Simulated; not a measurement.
# Grids, density cutoff and precision for a charged defect: V_Ti in BaTiO3 (R3m), part 2 of 2

Question: how much does the real-space grids and precision change the (−3/−4) level of V_Ti in BaTiO3 (R3m), and what does each choice cost? Model: a cell of 40 host atoms with 1 Ti taken out.

Plane-wave PAW DFT; relaxations with PBEsol, then single points with PBEsol, on supercells at fixed charge in a uniform background.

So far: The structure; Relaxing both charge states, PBEsol.

## (3) First setting: xc grid 1, density cutoff 4×

Exchange and correlation are summed on a grid, and the density has a cutoff of its own. Both cost time, so it pays to know whether the level notices them.

The input, qm4.x1r4auto/input.yaml:

```yaml
crystal:
  checkpoint: "../qm4.relax.run"
  host: checkpoint
total_charge: -4
basis:
  ecutwfc: 420
  xc_grid: 1
  ecutrho_ratio: 4
  precision: auto
hamiltonian:
  xc: pbesol
  pseudopotentials: { kind: paw, paw: { folder: soft_1 }, xc_functional: pbe }
kpoints:
  mp_grid: { grid: [1, 1, 1], shift: [0.25, 0.25, 0.25] }
scf:
  occupations: { method: fixed }
  max_iter: 60
output:
  forces: true
  charged_corrections:
    epsilon: [6.34, 6.34, 6.04]
    static_epsilon: [86.5, 86.5, 48.1]
    defect_position: [0.255727, 0.255727, 0.255727]
  eigenvalues: true
checkpoint:
  write: "../qm4.x1r4auto.run"
  compress: false
  write_wavefunctions: false
  write_every: 100000
```

On the command line:

```bash
> dft run input.yaml --threads 4 --pin off --max-ram 17899MiB --backend cpu --events-out ev --progress --plain --runs-dir out
```

Numbers of over 12 decimals in the logs are rounded to 6 here.

The program printed:

```text
[...]
crystal.checkpoint: the structure is that of <dir>, a `relax` run, at its step 6: its result, under pbesol at a charge of -4 e; 39 atoms read, 0 with a starting moment; no density is read with it (checkpoint.read); crystal.structure_sha256 for this input is
[...]
Crystal: 39 atoms, lattice volume = 507.910 Å³
Basis set: ecut = 420 eV, 9861 PW (Γ)
Bands: 195, of which v1, the nominal top of the filled ones, is band 156 counted from 1 (155 counted from 0)
Symmetry: 1 space group operations
[...]
k-points: 1
[...]
SCF iter   1: F=—  HF=-77701.651632 eV  |F-HF|=—  |Δ(HF+E_count)|=         —  Δρ=7.53e-2  dr2=3.38e1  ethr=3.10e-3  ⟨swp⟩=4.0  Hψ=631  notcnv=0  defer=33
[...]
SCF iter   3: F=—  HF=-77693.710681 eV  |F-HF|=—  |Δ(HF+E_count)|=   5.75e-1  Δρ=1.55e-2  dr2=1.40e0  ethr=1.67e-3  ⟨swp⟩=3.0  Hψ=251  notcnv=0  defer=18
automatic band count: iteration 3 solves 180 bands in place of 195: the levels show a gap, and the empty bands left out lie too high to hold charge; the band table lists the bands solved (type scf.n_extra_bands for more)
SCF iter   4: F=—  HF=-77693.531603 eV  |F-HF|=—  |Δ(HF+E_count)|=   1.79e-1  Δρ=9.34e-3  dr2=5.26e-1  ethr=4.49e-4  ⟨swp⟩=2.0  Hψ=357  notcnv=0  defer=18
[...]
SCF iter  13: F=-77693.445915 eV  HF=-77693.445915 eV  |F-HF|=3.10e-9  |Δ(HF+E_count)|=   3.72e-8  Δρ=3.31e-6  dr2=6.12e-8  ethr=3.21e-11  ⟨swp⟩=11.0  Hψ=954  notcnv=0
SCF 1 converged in 13 iterations: F = -77693.445915 eV  dr2 = 6.12e-8
[...]
SCF converged after 13 iterations
Free energy (F): -77693.445915 eV
[...]
Internal energy: -77693.445915 eV  (E = F + TS)
E sigma→0 (E₀):  -77693.445915 eV
Fermi energy:    10.094106 eV
[...]
--- Forces (eV/Å), atoms counted from 1 ---
  atom   1  Ba     0.00071714     0.00033210     0.00079213
  atom   2  O      0.00317815    -0.00348635    -0.00257160
  atom   3  O      0.00341446     0.00114096    -0.00353947
  atom   4  O     -0.00577520    -0.00131593    -0.00182233
  [... 3 atoms left out ...]
  atom   8  O     -0.00325192     0.00893680    -0.00262825
  [... 3 atoms left out ...]
  atom  12  O      0.00683682    -0.00125661    -0.00111395
  [... 2 atoms left out ...]
  atom  15  Ba    -0.00372475    -0.00164692     0.00376723
  [... 8 atoms left out ...]
  atom  24  O     -0.00547492    -0.00515437    -0.00062577
  atom  25  Ba     0.00193511     0.00035269     0.00226436
  [... 4 atoms left out ...]
  atom  30  Ba     0.00063801     0.00165948     0.00183147
  [... 4 atoms left out ...]
  atom  35  Ba     0.00057588     0.00125724    -0.00417563
  [... 4 atoms left out ...]
  max |Σ_I F_I| component: 1.78e-2 eV/Å
[...]
F Makov-Payne    = n/a  (the rows are of the electrons' constant alone; dft place-levels tells what screens the charge)
[...]
--- Band table (eV) ---
[...]
```

Run time: 8.9 s. Hardware: 4 threads of Arm Neoverse V1, shared host; peak memory 0.84 GiB.

The column dr2 measures how far the density is from self-consistency, as an energy; F and HF (Harris–Foulkes) agree once it is small.

Both charges and the host at this setting go to place-levels, which corrects for the image charge and aligns the potentials.

The input, levels.x1r4auto.yaml:

```yaml
host:
  run: host.x1r4auto.run
states: [qm4.x1r4auto.run, qm3_M1.x1r4auto.run]
geometry_from:
  qm4.x1r4auto.run: qm4.relax.run
  qm3_M1.x1r4auto.run: qm3_M1.relax.run
  host.x1r4auto.run: host.relax.run
```

On the command line:

```bash
> dft place-levels levels.x1r4auto.yaml -- --threads 4 --pin off --max-ram 17899MiB
```

The program printed:

```text
(-3/-4) 0.152 eV above the valence edge, 2.187 eV under the conduction edge
  edges by pbesol, gap 2.340 eV; the host is sampled to repeats of 11.27 Å
  the defect's cells are sampled to repeats of 11.27 Å, like sampling
  charge -3: -77702.2151 eV with its correction of +1.339 eV, at epsilon [86.5, 86.5, 48.1], aligned at sites: -0.3376 eV, mean over 25 atomic sites at or beyond 3.99 Å from the host's site at [0.2558, 0.2558, 0.2558] by the defect at [0.2557, 0.2557, [...]
[...]
of states[1] (qm3_M1.x1r4auto.run): how wide its charge is, is not read beside other atoms or cores, and a band state would take no correction. [...]
  of states[0] (qm4.x1r4auto.run): how wide its charge is, is not read beside other atoms or cores, and a band state would take no correction. [...]
```

It took 0.12 s on 4 threads.

At this setting the gap is 2.340 eV and (−3/−4) lies 0.152 eV above the valence top.

## (4) The other settings

In the defect's inputs only the studied keys change. One input of each further setting:

qm4.x2r4auto/input.yaml, as its differences from qm4.x1r4auto/input.yaml of step 3:

```diff
@@ -6,3 +6,3 @@
   ecutwfc: 420
-  xc_grid: 1
+  xc_grid: 2
   ecutrho_ratio: 4
@@ -25,3 +25,3 @@
 checkpoint:
-  write: "../qm4.x1r4auto.run"
+  write: "../qm4.x2r4auto.run"
   compress: false
```

qm4.x3r4auto/input.yaml, as its differences from qm4.x2r4auto/input.yaml of step 4:

```diff
@@ -6,3 +6,3 @@
   ecutwfc: 420
-  xc_grid: 2
+  xc_grid: 3
   ecutrho_ratio: 4
@@ -25,3 +25,3 @@
 checkpoint:
-  write: "../qm4.x2r4auto.run"
+  write: "../qm4.x3r4auto.run"
   compress: false
```

qm4.x2r6auto/input.yaml, as its differences from qm4.x3r4auto/input.yaml of step 4:

```diff
@@ -6,4 +6,4 @@
   ecutwfc: 420
-  xc_grid: 3
-  ecutrho_ratio: 4
+  xc_grid: 2
+  ecutrho_ratio: 6
   precision: auto
@@ -25,3 +25,3 @@
 checkpoint:
-  write: "../qm4.x3r4auto.run"
+  write: "../qm4.x2r6auto.run"
   compress: false
```

qm4.x2r9auto/input.yaml, as its differences from qm4.x2r6auto/input.yaml of step 4:

```diff
@@ -7,3 +7,3 @@
   xc_grid: 2
-  ecutrho_ratio: 6
+  ecutrho_ratio: 9
   precision: auto
@@ -25,3 +25,3 @@
 checkpoint:
-  write: "../qm4.x2r6auto.run"
+  write: "../qm4.x2r9auto.run"
   compress: false
```

qm4.x2r4f64/input.yaml, as its differences from qm4.x2r9auto/input.yaml of step 4:

```diff
@@ -7,4 +7,4 @@
   xc_grid: 2
-  ecutrho_ratio: 9
-  precision: auto
+  ecutrho_ratio: 4
+  precision: f64
 hamiltonian:
@@ -25,3 +25,3 @@
 checkpoint:
-  write: "../qm4.x2r9auto.run"
+  write: "../qm4.x2r4f64.run"
   compress: false
```

qm4.x1r3auto/input.yaml, as its differences from qm4.x2r4f64/input.yaml of step 4:

```diff
@@ -6,5 +6,5 @@
   ecutwfc: 420
-  xc_grid: 2
-  ecutrho_ratio: 4
-  precision: f64
+  xc_grid: 1
+  ecutrho_ratio: 3
+  precision: auto
 hamiltonian:
@@ -25,3 +25,3 @@
 checkpoint:
-  write: "../qm4.x2r4f64.run"
+  write: "../qm4.x1r3auto.run"
   compress: false
```

## (5) Result against cost

Times of the states on 4 threads of Arm Neoverse V1, shared host; the host is run again at each setting:

```csv
real-space grids and precision,gap (eV),(−3/−4) above the valence top (eV),under the conduction bottom (eV),"level less that at xc grid 2, density cutoff 9× (meV)","time, both charge states","time, host and placing",peak memory of a state (GiB)
"xc grid 1, density cutoff 4×",2.340,0.152,2.187,0,31 s,4.2 s,1.3
"xc grid 2, density cutoff 4×",2.340,0.153,2.187,0,34 s,4.6 s,1.3
"xc grid 3, density cutoff 4×",2.340,0.153,2.187,0,37 s,4.7 s,1.4
"xc grid 2, density cutoff 6×",2.340,0.152,2.188,-1,36 s,4.7 s,1.5
"xc grid 2, density cutoff 9×",2.340,0.152,2.187,0,38 s,4.9 s,1.7
"xc grid 2, density cutoff 4×, double precision",2.340,0.153,2.187,0,64 s,4.7 s,1.1
"xc grid 1, density cutoff 3×",2.340,0.153,2.187,0,32 s,14 s,1.2
```

## (6) Summary of results

| Property | Result |
| --- | --- |
| (minus 3/minus 4) level, xc grid 1, density cutoff 4× | 0.15 eV |
| (minus 3/minus 4) level, xc grid 2, density cutoff 4× | 0.15 eV |
| (minus 3/minus 4) level, xc grid 3, density cutoff 4× | 0.15 eV |
| (minus 3/minus 4) level, xc grid 2, density cutoff 6× | 0.15 eV |
| (minus 3/minus 4) level, xc grid 2, density cutoff 9× | 0.15 eV |
| (minus 3/minus 4) level, xc grid 2, density cutoff 4×, double precision | 0.15 eV |
| (minus 3/minus 4) level, xc grid 1, density cutoff 3× | 0.15 eV |

Over the settings in the table the level spans 0.001 eV; 6 of the 6 other distinct settings kept lie within 0.02 eV of the reference (xc grid 2, density cutoff 9×, 0.15 eV); times on a shared host scatter too much to rank them. Only the charges −4 and −3 were run, each from one start, so (−3/−4) need not be a change between stable states. The host ran in cells of different size at different settings, so its times don't compare. The program calls the alignment of potentials doubtful in this cell, and the corrections (1.35 and 1.62 eV for the two states) enter the level by their difference, 0.26 eV: its value is uncertain, though the differences between settings are less so. Keep in mind: one k-point off the zone centre stands for the whole zone; the images are only 8.0 Å apart; the static dielectric constant is over ten times the electronic one, which points to a soft mode and may be far too large; PBEsol makes the gap too small and tends to spread out bound carriers; spin–orbit coupling, which can matter with heavy atoms, is left out.

[Logs are printed without paths, hosts, clocks, repeated set-up lines and the standing remarks that a program may print on its own settings, such as how far it seeks lower states.]

[Hosts, paths, dates, database ids (printed as entryN), source tags and the programs' standing remarks are cut or masked in the printed files.]

[Where a table of states has a column of steps, it counts the stored structures, which are thinned; the runs took as many ionic steps or more.]

[For some hosts the program warned that the k-mesh of the response run may be too coarse for force constants and the static dielectric constant; such warnings are not shown here.]
